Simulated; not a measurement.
# The substitutional impurity Tl_Al in AlN (F-43m) at charge 0, part 2 of 2

How does the lattice of AlN (F-43m) respond to Tl_Al at charge 0, and which states lie at the filling edge? The model is a cell of 54 host atoms with 1 Al taken out and 1 Tl put in.

Plane-wave PAW DFT, r2SCAN; relaxation and single points of a defect supercell.

So far: The structure; Relaxation, r2SCAN.

**3. Single point on the relaxed structure**

Level of this step: plane-wave PAW DFT, r2SCAN; single point of a neutral defect supercell on the structure relaxed with r2SCAN; PAW set soft_1.

The relaxed structure is kept and the sampling changed to a 2×2×2 shifted mesh. This run also reports how far each state near the gap is spread.

The sampling is now a 2×2×2 shifted mesh.

q0.point/input.yaml reads:

```yaml
crystal:
  checkpoint: "../q0.relax.run"
  host: checkpoint
basis:
  ecutwfc: 500
  xc_grid: 2
hamiltonian:
  xc: r2scan
  pseudopotentials: { kind: paw, paw: { folder: soft_1 } }
kpoints:
  mp_grid: { grid: [2, 2, 2], shift: [0.5, 0.5, 0.5] }
scf:
  occupations: { method: fermi_dirac, width: 0.01 }
  max_iter: 80
output:
  forces: true
  eigenvalues: true
  charged_corrections:
    epsilon: 4.64
    static_epsilon: 8.51
    defect_position: [0.333333, 0.666667, 0.666667]
  eigenstates: { localisation: true }
  populations: true
  band_densities: [{ bands: [v1, v1] }, { bands: [c1, c1] }]
  write_density: true
  write_potential: true
  volumetric_format: npy
  elf: true
checkpoint:
  read: "../q0.relax.run"
  write: "../q0.point.run"
  compress: false
  write_wavefunctions: false
  write_every: 100000
```

Command:

```console
$ dft run input.yaml --threads 4 --pin off --max-ram 7536MiB --backend cpu --events-out ev --progress --plain --runs-dir out
```

Numbers of over 12 decimals in the logs are rounded to 6 here.

What it wrote:

```text
[...]
crystal.checkpoint: the structure is that of <dir>, a `relax` run, at its step 6: its result, under r2scan at a charge of 0 e; 54 atoms read, 0 with a starting moment; crystal.structure_sha256 for this input is
[...]
Crystal: 54 atoms, lattice volume = 563.102 Å³
Basis set: ecut = 500 eV, 14331 PW (Γ), exchange–correlation on 144×144×144 points (8 copies of the dense FFT grid, shifted against one another)
Bands: 167, of which v1, the nominal top of the filled ones, is band 113 counted from 1 (112 counted from 0)
Symmetry: 1 space group operations
[...]
k-points: 4 of 8 (time reversal used)
[...]
Stability of the state it starts from, as read at its close in the unpolarized treatment: not read negative (Ritz values of 1 − χ₀K, real part plus size of imaginary part, from 1.1 to 1.9, by its mixing steps under no symmetry)
[...]
SCF iter   7: F=-35981.720985 eV  HF=-35981.720985 eV  |F-HF|=3.43e-8  |Δ(HF+E_count)|=   8.70e-9  Δρ=3.66e-6  dr2=6.13e-8  dr2_τ=1.06e-8  ethr=4.42e-11  ⟨swp⟩=16.0  Hψ=4378  notcnv=0
SCF 1 converged in 7 iterations: F = -35981.720985 eV  dr2 = 6.13e-8
[...]
SCF converged after 7 iterations
Free energy (F): -35981.720985 eV
[...]
Internal energy: -35981.720985 eV  (E = F + TS)
E sigma→0 (E₀):  -35981.720985 eV
Fermi energy:    9.431528 eV
[...]
--- Forces (eV/Å), atoms counted from 1 ---
  atom   1  Al     0.03668486     0.04016349     0.04609700
  atom   2  N     -0.03928029    -0.03270237    -0.03951082
  [... 2 atoms left out ...]
  atom   5  Al     0.03219008     0.04351833     0.07132768
  [... 12 atoms left out ...]
  atom  18  N      0.08895442     0.01127159     0.00223925
  [... 2 atoms left out ...]
  atom  21  Al     0.07133436     0.04242418     0.03314072
  [... 8 atoms left out ...]
  atom  30  N      0.01529811     0.08612761     0.01620081
  [... 2 atoms left out ...]
  atom  33  Al     0.02716723     0.02129648     0.01175841
  atom  34  N     -0.00086791     0.01120776     0.09099222
  atom  35  Tl    -0.02908221    -0.02736948    -0.04396949
  atom  36  N     -0.11036738    -0.10199767    -0.11153765
  [... 10 atoms left out ...]
  atom  47  Al     0.04559407     0.02757332     0.06605225
  [... 3 atoms left out ...]
  atom  51  Al     0.04529882     0.06524953     0.03369088
  [... 3 atoms left out ...]
  max |Σ_I F_I| component: 6.49e-3 eV/Å
--- Band table (eV) ---
[...]
[... further k-points left out ...]
--- Löwdin populations: 54 sites ---
  site symbol       q [e]
     0     Al      1.8875
     1      N      6.0448
  [... 2 atoms left out ...]
     4     Al      1.8808
  [... 12 atoms left out ...]
    17      N      5.9835
  [... 2 atoms left out ...]
    20     Al      1.8807
  [... 8 atoms left out ...]
    29      N      5.9832
  [... 2 atoms left out ...]
    32     Al      1.8799
    33      N      5.9833
    34     Tl     12.2524
    35      N      5.9792
  [... 10 atoms left out ...]
    46     Al      1.8808
  [... 3 atoms left out ...]
    50     Al      1.8808
  [... 3 atoms left out ...]
  spilling = 0.007626 (of n_electrons = 226.000000)
--- Band densities, each state counted as filled ---
  window                                       electrons  max residual (eV)  cut levels
  bands: [v1, v1]                               2.000000             2.2e-9           1
  bands: [c1, c1]                               2.000000             2.9e-4           0
```

The job ended after 49 s (4 threads of Intel Xeon Platinum 8259CL at 2.50GHz (Skylake/Cascade Lake), shared host; peak memory 2.6 GiB).

Reading the cycles: dr2 is the Hartree energy of the density residual (eV), the measure of convergence; HF is the Harris–Foulkes estimate of the energy, which meets the free energy F at convergence.

Under r2SCAN at a 2×2×2 shifted mesh the largest force component on this structure is 0.11 eV/Å, so it isn't at rest in these settings.

From eigenstates.tsv, first k-point; energies on the run's zero. The participation number counts the atoms that a state is spread over, of 54; bands count from 0.

| spin | band | energy (eV) | occupation | participation | largest share on | share |
| --- | --- | --- | --- | --- | --- | --- |
| both | 107 | 6.747 | 2.00 | 28.4 | N32 | 0.07 |
| both | 108 | 6.898 | 2.00 | 26.2 | N44 | 0.06 |
| both | 109 | 6.899 | 2.00 | 26.2 | N40 | 0.06 |
| both | 110 | 6.982 | 2.00 | 7.7 | N36 | 0.30 |
| both | 111 | 7.375 | 2.00 | 8.4 | N34 | 0.26 |
| both | 112 | 7.376 | 2.00 | 8.4 | N30 | 0.24 |
| both | 113 | 11.503 | 0.00 | 12.6 | Tl35 | 0.19 |
| both | 114 | 12.219 | 0.00 | 49.1 | Al37 | 0.03 |
| both | 115 | 12.280 | 0.00 | 49.0 | Al27 | 0.03 |
| both | 116 | 12.280 | 0.00 | 49.0 | Al15 | 0.03 |
| both | 117 | 12.844 | 0.00 | 37.0 | Tl35 | 0.09 |

Under r2SCAN at the first k-point of a 2×2×2 shifted mesh, the highest filled state is spread over 8 of 54 atoms, and the lowest empty one, 4.13 eV above it, is spread over 13 of 54 atoms.

Valence electrons by atom (Löwdin), nearest atoms first, with the excess over far atoms of the same element, which can also hold differences between inequivalent host sites (the log counts sites from 0):

| atom | distance from the centre (Å) | electrons | excess |
| --- | --- | --- | --- |
| Tl35 | 0.03 | 12.252 | - |
| N34 | 2.13 | 5.983 | -0.069 |
| N18 | 2.13 | 5.983 | -0.068 |
| N30 | 2.14 | 5.983 | -0.069 |
| N36 | 2.17 | 5.979 | -0.073 |
| Al21 | 3.12 | 1.881 | -0.004 |
| Al51 | 3.12 | 1.881 | -0.004 |
| Al5 | 3.13 | 1.881 | -0.004 |

Smooth density of the highest filled band in the ac plane at fractional y = 0.667, through the centre, with atoms of Al and Tl within 0.45 Å of it.

Ten steps, logarithmic in the rise over the least value, from '_' (0.000 Å⁻³) to '@' (0.058 Å⁻³), each cell a mean:
```
........__________....::::::::..______..::--==--::..
++==--::::....__..--==--::..______..............--==
****++====----....==++++==--..__..----::::..__..==**
########**++++==::::++****++--..::--======--::..--**
**##%%@@%%######**----**##**++--::--==++++**==::::==
--++%%@@@@####%%%%++..--******==::::----++****==::::
..--**%%@@##**%%@@##::::--++++==::..::::::++**++--__
__::==**##**++%%@@@@##**--::----..________::====--__
__..::==++==--**%%@@%%%%**--....____________::::..__
........::::..::++%%######++::..____________________
::::..______..--==++**##**++--::__........________..
::----..____..--++##%%%%##**==::..__..::::..______..
::----::..__..--++##@@@@@@##==::..__..::::::..______
__....::--::__..==++##@@@@##++--..__..::--::..______
______::----::__..::==**####**==..__..::::::::..____
______..::::::..____..==**##**++::____..........____
________......______..--++****++::......____________
______________..::----::::------::======::__________
......________..--++++==::......--++****==::________
..::::..________::==****++::....--++####**--..______
..::--::....______::++****==::..--==**##**++==::..__
..::::::::....______::==++==::..::----==++##**++::__
........::....______::==++==--..__..__..++####**==__
________......______::--====--::______::==******==..
```
Columns run along a (9.3 Å), rows up along c (9.3 Å). Atoms in or near the plane, at fractional coordinates: Al at (0.00, 0.00), Al at (0.00, 0.33), Al at (0.00, 0.67), Al at (0.33, 0.01), Al at (0.33, 0.33), Tl at (0.33, 0.67), Al at (0.67, 0.00), Al at (0.67, 0.33), Al at (0.67, 0.67).

Smooth density of the lowest empty band in the ac plane at fractional y = 0.667, through the centre, with atoms of Al and Tl within 0.45 Å of it.

Ten steps, logarithmic in the rise over the least value, from '_' (-0.12 × 1e-2 Å⁻³) to '@' (1.94 × 1e-2 Å⁻³), each cell a mean:
```
==++############**==++**########**====++**########++
++++####%%%%%%%%##**++**##########**++++**##########
++++**##%%%%%%%%##**++++**########**++++**##########
++**##**##%%@@@@##**##**++**######****++++**########
++**%%%%**##@@@@%%**##@@##++**####****++++++**######
++**%%@@****@@@@@@%%**%%%%##++******++++++++++******
==++**##****%%%%%%%%##**####**++++++++++******++++++
==++******##%%%%__==%%%%##******++====++**####**++==
==++######%%@@@@%%++%%@@@@%%%%####++==**##########**
++++**##%%%%@@@@@@%%%%@@@@@@%%%%%%**++++##%%%%%%%%##
**++++##%%%%@@@@%%%%##%%%%@@%%%%%%##++++**##%%%%%%##
**++++**##%%%%%%##**++****##%%%%%%##**++++**########
**++++++**####%%##**##%%##**##%%####**++++++**######
**++++++++++**####**##%%%%##**####**++++**++++******
++==++++++++++++++++++******++++++++++++++++++++++++
====++********++====++++++++++++======++********++==
==++**########**++==++**########**++==**##########++
++++**####%%%%####++++**##########**++++############
**++++**##%%%%%%##**++**##########**++++**####%%####
**++++****##%%%%##**++++**########**++++**##########
**++++++****######****++++****####**++++++**########
**++++++++++**##****++++++++++******++++++++++******
====++++++++++++++++++++++++++++++++==++++++++++++++
==++**********++====++********++======++********++==
```
Columns run along a (9.3 Å), rows up along c (9.3 Å). Atoms in or near the plane, at fractional coordinates: Al at (0.00, 0.00), Al at (0.00, 0.33), Al at (0.00, 0.67), Al at (0.33, 0.01), Al at (0.33, 0.33), Tl at (0.33, 0.67), Al at (0.67, 0.00), Al at (0.67, 0.33), Al at (0.67, 0.67).

Electrostatic potential energy in the ac plane at fractional y = 0.667, through the centre, with atoms of Al and Tl within 0.45 Å of it. With pseudopotentials it is smooth inside the atoms' cores, unlike the true potential.

Ten even steps from '_' (-20 eV) to '@' (17 eV), each cell a mean:
```
%%**--**####**==**%%++==**####++==%%%%====####**==++
==----++######**====--==**######++====--==######**==
**++++**########****++**####%%%%##**++++**####%%####
##****################**####%%########**############
##**++####**++==++####++++####****####++==**##******
++**++**##++..____::**********==--==++++--++**++--==
++==**####++________..**####++--****==++******====**
@@++==####**..________::**##**--##@@%%==++####====@@
%%**--**####==__________++####++==##%%====####**==**
====--++######==..______++######++====--==**####**==
++++++**########++--::--**########**++++**########**
##****##############****##############****##########
##**====####****######**######****####++==**##******
++**==--++**==--==++**++++##**==--==**++--++**++----
++==++******--++**==++**++**++--++++==++******====**
@@++==**##**==**@@%%==++####**--##@@##==**####++==@@
@@**--++####++==##@@++==**####++==%%%%====####**==++
====--++######++========**##%%##======--==**####**==
++++++**########**++==++####%%%%##**++==++##########
####**##############****##############****##########
##**====####******##++==++####****####++==**##******
==**==--++**==----++**====****----==**++--++**==----
++==********--++##++==******++--****==++******====##
@@++==######==++@@@@==++####**--##@@##==**####++==@@
```
Columns run along a (9.3 Å; values clipped at the 3rd and 97th percentile), rows up along c (9.3 Å). Atoms in or near the plane, at fractional coordinates: Al at (0.00, 0.00), Al at (0.00, 0.33), Al at (0.00, 0.67), Al at (0.33, 0.01), Al at (0.33, 0.33), Tl at (0.33, 0.67), Al at (0.67, 0.00), Al at (0.67, 0.33), Al at (0.67, 0.67).

From the caveats of place-levels on the r2SCAN run of this state at a 2×2×2 shifted mesh, each cut to its opening words:

- charge 0: its alignment with the host at atomic sites is doubtful: the mean over the far sites moves by +0.1902 eV from their farther parts to their nearer, more than [...]

**4. Outcome**

| Property | Result |
| --- | --- |
| charge | 0 |
| total moment | none, the run has no spin polarisation |
| energy gained in the first finished relaxation of this state as set up | 5.27 eV, from the randomly displaced start |
| largest displacement from the ideal sites | 0.27 Å |
| neighbours of Tl35 | N 2.14, N 2.14, N 2.14, N 2.14, Al 3.11, Al 3.12, Al 3.12, Al 3.13, Al 3.13, Al 3.13, Al 3.13, Al 3.13, Al 3.13, Al 3.15 Å |
| move of Tl35 off its site | 0.02 Å |
| highest filled state at the first k-point | spread over 8 of 54 atoms |
| lowest empty state at the first k-point | 4.13 eV above it, spread over 13 of 54 atoms |

**Reading.** At charge 0 the cell relaxes by 5.27 eV from its start (a figure that depends in part on that start) in its first finished relaxation; after the last one (r2SCAN) atoms stand up to 0.27 Å from the ideal sites; at the first k-point the highest filled state is spread over 8 of 54 atoms and the lowest empty one lies 4.13 eV above it. place-levels (r2SCAN) holds charge 0 at 0 μB (lowest) and 2 μB (3.71 eV over the lowest), and puts (+1/0) at -0.01 eV and (0/−1) at 4.19 eV (with band filling) above the valence top, with a gap of 3.92 eV. The energy fell by 5.271 eV from the randomly displaced start; against the sites as typed, N36 ends farthest off, by 0.27 Å, once the mean shift is taken out. Keep in mind: r2SCAN makes the gap too small and tends to spread out bound carriers; spin–orbit coupling, which can matter with heavy atoms, is left out; force components of up to 0.11 eV/Å remain in a run at the final settings.

[Logs are printed without paths, hosts, clocks, repeated set-up lines and the standing remarks that a program may print on its own settings, such as how far it seeks lower states.]

[Hosts, paths, dates, database ids (printed as entryN), source tags and the programs' standing remarks are cut or masked in the printed files.]

[A defect's name tells the site on which it was built; relaxed atoms can leave that site.]

[For some hosts the program warned that the k-mesh of the response run may be too coarse for force constants and the static dielectric constant; such warnings are not shown here.]
